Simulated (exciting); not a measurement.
# Electron–core-hole interaction in the Se K spectrum of MgSe

How far do the exchange and direct terms reshape the Se K edge of MgSe?

Program: exciting sodium. Level of theory: X-ray absorption, core-level Bethe-Salpeter equation, exchange and statically screened direct term, Tamm-Dancoff, all-electron LAPW+lo LDA. Results are calculated unless marked as measured.

### 1. Starting point

Symmetry: P6_3mc, No. 186, hexagonal system. The conventional cell has a = 4.221 Å, b = 4.221 Å, c = 6.817 Å, α = 90.00°, β = 90.00°, γ = 120.00°. Nearest to Se lie 4 Mg at 2.57 to 2.58 Å. Nearest to Mg lie 4 Se at 2.57 to 2.58 Å. Farther neighbours and most contacts between anions are not listed.

Structure file:

```cif
data_structure
_symmetry_space_group_name_H-M 'P 1'
_symmetry_Int_Tables_number 1
_cell_length_a 4.2215
_cell_length_b 4.2215
_cell_length_c 6.8167
_cell_angle_alpha 90.000
_cell_angle_beta 90.000
_cell_angle_gamma 120.000
_cell_volume 105.20
loop_
_atom_site_label
_atom_site_type_symbol
_atom_site_fract_x
_atom_site_fract_y
_atom_site_fract_z
_atom_site_occupancy
Se1 Se 0.33333 0.66667 0.37669 1
Se2 Se 0.66667 0.33333 0.87669 1
Mg3 Mg 0.33333 0.66667 0.99831 1
Mg4 Mg 0.66667 0.33333 0.49831 1
```

Differences between curves are given as r.m.s. difference over r.m.s. height.

### 2. Ground state

The species files are the program's own, with muffin-tin radii set in the input.

input.xml

```
<input>
  <title>MgSe</title>
  <structure speciespath="." autormt="false" epslat="1.0e-5">
    <crystal>
      <basevect>7.9774168758 0.0000000000 0.0000000000</basevect>
      <basevect>-3.9887084380 6.9086456711 0.0000000000</basevect>
      <basevect>0.0000000000 0.0000000000 12.8817297652</basevect>
    </crystal>
    <species speciesfile="Se.xml" rmt="2.300">
      <atom coord="0.3333333333 0.6666666667 0.3766877600"/>
      <atom coord="0.6666666667 0.3333333333 0.8766877600"/>
    </species>
    <species speciesfile="Mg.xml" rmt="2.300">
      <atom coord="0.3333333333 0.6666666667 0.9983122400"/>
      <atom coord="0.6666666667 0.3333333333 0.4983122400"/>
    </species>
  </structure>
  <groundstate do="fromscratch" xctype="LDA_PW" ngridk="4 4 2" rgkmax="7" gmaxvr="14" nempty="8" swidth="0.001" maxscl="100" epsengy="1e-5"/>
</input>
```

Started as:

```
$ OMP_NUM_THREADS=1 mpirun -n 2 exciting
```

The program printed:

```text
EXCITING SODIUM started
********************************************************************************
* Ground-state run starting from atomic densities                              *
********************************************************************************
+ Starting initialization                                                      +
 Lattice vectors (cartesian) :
      7.9774168758      0.0000000000      0.0000000000
     -3.9887084380      6.9086456711      0.0000000000
      0.0000000000      0.0000000000     12.8817297652
 Reciprocal lattice vectors (cartesian) :
      0.7876215328      0.4547335040     -0.0000000000
      0.0000000000      0.9094670079      0.0000000000
      0.0000000000     -0.0000000000      0.4877594408
 Unit cell volume                           :     709.9526605673
 Brillouin zone volume                      :       0.3493897935
 Species :    1 (Se)
     parameters loaded from                 :    Se.xml
     name                                   :    selenium
     nuclear charge                         :     -34.00000000
     electronic charge                      :      34.00000000
     atomic mass                            :  143935.27480000
     muffin-tin radius                      :       2.30000000
     # of radial points in muffin-tin       :     350
     atomic positions (lattice) :
       1 :   0.00000000  0.00000000  0.00000000
       2 :   0.33333333  0.66666667  0.50000000
 Species :    2 (Mg)
     parameters loaded from                 :    Mg.xml
     name                                   :    magnesium
     nuclear charge                         :     -12.00000000
     electronic charge                      :      12.00000000
     atomic mass                            :   44305.30463000
     muffin-tin radius                      :       2.30000000
     # of radial points in muffin-tin       :     300
     atomic positions (lattice) :
       1 :   0.00000000  0.00000000  0.62162448
       2 :   0.33333333  0.66666667  0.12162448
 Total number of atoms per unit cell        :       4
 Spin treatment                             :    spin-unpolarised
 Number of Bravais lattice symmetries       :      24
 Number of crystal symmetries               :      12
 k-point grid                               :       4    4    2
 Total number of k-points                   :       8
 k-point set is reduced with crystal symmetries
 R^MT_min * |G+k|_max (rgkmax)              :       7.00000000
 Species with R^MT_min                      :       1 (Se)
 Maximum |G+k| for APW functions            :       3.04347826
 Maximum |G| for potential and density      :      14.00000000
 G-vector grid sizes                        :      36    36    60
 Total number of G-vectors                  :   32871
 Maximum angular momentum used for
     APW functions                          :       8
     computing H and O matrix elements      :       8
     potential and density                  :       8
     inner part of muffin-tin               :       2
 Total nuclear charge                       :     -92.00000000
 Total electronic charge                    :      92.00000000
 Total core charge                          :      40.00000000
 Total valence charge                       :      52.00000000
 Number of empty states                     :       8
 Total number of valence states             :      35
 Maximum Hamiltonian size                   :     390
 Maximum number of plane-waves              :     346
 Total number of local-orbitals             :      44
 Exchange-correlation type                  :       3
     Perdew-Wang, Phys. Rev. B 45, 13244 (1992)
 Smearing scheme                            :    Gaussian
 Smearing width                             :       0.00100000
 Using multisecant Broyden potential mixing
+ Ending initialization                                                        +
********************************************************************************
* Groundstate module started                                                   *
********************************************************************************
 Output level for this task is set to normal
+ Self-consistent loop started                                                 +
 Density and potential initialised from atomic data
+ SCF iteration number :    1                                                  +
 Total energy                               :     -5261.20082140
 _______________________________________________________________
 Fermi energy                               :         0.06744031
 Kinetic energy                             :      5361.42671975
 Coulomb energy                             :    -10421.46479955
 Exchange energy                            :      -193.19043971
 Correlation energy                         :        -7.97230189
 DOS at Fermi energy (states/Ha/cell)       :         0.00000000
 Electron charges :
     core                                   :        40.00000000
     core leakage                           :         0.00023142
     valence                                :        52.00000000
     interstitial                           :         5.80903362
     charge in muffin-tin spheres :
                  atom     1    Se          :        32.56573135
                  atom     2    Se          :        32.56573135
                  atom     3    Mg          :        10.52975184
                  atom     4    Mg          :        10.52975184
     total charge in muffin-tins            :        86.19096638
     total charge                           :        92.00000000
 Estimated fundamental gap                  :         0.11256385
        valence-band maximum at    1      0.0000  0.0000  0.0000
     conduction-band minimum at    1      0.0000  0.0000  0.0000
[... further iterations ...]
| Convergence targets achieved. Performing final SCF iteration                 +
 Total energy                               :     -5253.41291110
 _______________________________________________________________
 Fermi energy                               :         0.08681664
 Kinetic energy                             :      5367.49184747
 Coulomb energy                             :    -10419.92854056
 Exchange energy                            :      -193.01320088
 Correlation energy                         :        -7.96301713
 DOS at Fermi energy (states/Ha/cell)       :         0.00000000
 Electron charges :
     core                                   :        40.00000000
     core leakage                           :         0.00023335
     valence                                :        52.00000000
     interstitial                           :         6.14764777
     charge in muffin-tin spheres :
                  atom     1    Se          :        32.32265713
                  atom     2    Se          :        32.32265713
                  atom     3    Mg          :        10.60351899
                  atom     4    Mg          :        10.60351899
     total charge in muffin-tins            :        85.85235223
     total charge                           :        92.00000000
 Estimated fundamental gap                  :         0.08794386
        valence-band maximum at    1      0.0000  0.0000  0.0000
     conduction-band minimum at    1      0.0000  0.0000  0.0000
+ Self-consistent loop stopped                                                 +
 STATE.OUT is written
********************************************************************************
* Groundstate module stopped                                                   *
********************************************************************************
 Total time spent (seconds)                 :        31.38
| EXCITING SODIUM stopped                                                      =
```

Elapsed: 33 s, on 2 MPI ranks of Intel Xeon at 2.70GHz, shared host.

The mesh shows a gap of 2.39 eV. Core levels (Dirac, from the valence top):

```tsv
atom	level	energy (eV)
Se	2s1/2	-1596.3
Se	2p1/2	-1432.7
Se	2p3/2	-1391.0
Se	3s1/2	-204.9
Se	3p1/2	-149.0
Se	3p3/2	-143.1
Mg	1s1/2	-1247.7
```

### 3. A richer basis for the empty states

Each species file gets more local orbitals, built from u and its energy derivative at 0.15 Ha and u at 0.9 Ha.

input.xml is that of step 2.

SPECIES.xml, added lines

```
<lo l="L">  <!-- L = 0, 1, 2 -->
  <wf matchingOrder="0" trialEnergy="0.1500" searchE="false"/>
  <wf matchingOrder="1" trialEnergy="0.1500" searchE="false"/>
  <wf matchingOrder="0" trialEnergy="0.9000" searchE="false"/>
</lo>
```

Started as:

```
$ OMP_NUM_THREADS=1 mpirun -n 2 exciting
```

The program printed:

```text
EXCITING SODIUM started
********************************************************************************
* Ground-state run starting from atomic densities                              *
********************************************************************************
+ Starting initialization                                                      +
[... lattice and species ...]
 Spin treatment                             :    spin-unpolarised
 Number of Bravais lattice symmetries       :      24
[...]
valence-band maximum at    1      0.0000  0.0000  0.0000
     conduction-band minimum at    1      0.0000  0.0000  0.0000
+ Self-consistent loop stopped                                                 +
 STATE.OUT is written
********************************************************************************
* Groundstate module stopped                                                   *
********************************************************************************
 Total time spent (seconds)                 :        30.51
| EXCITING SODIUM stopped                                                      =
[key lines of the parts left out:]
Total energy                               :     -5253.41378917
Fermi energy                               :         0.08704783
```

The job ended after 32 s (2 MPI ranks).

Against the first ground state the total energy moves by -6 meV an atom and the gap by 0.00 eV.

(Continued in part 2 of 3.)

[Banner, clock and machine lines of the logs are left out without a mark of their own.]

[Logs are printed without paths, hosts, clocks, repeated set-up lines and the standing remarks that a program may print on its own settings, such as how far it seeks lower states.]

[Hosts, paths, dates, database ids (printed as entryN), source tags and the programs' standing remarks are cut or masked in the printed files.]
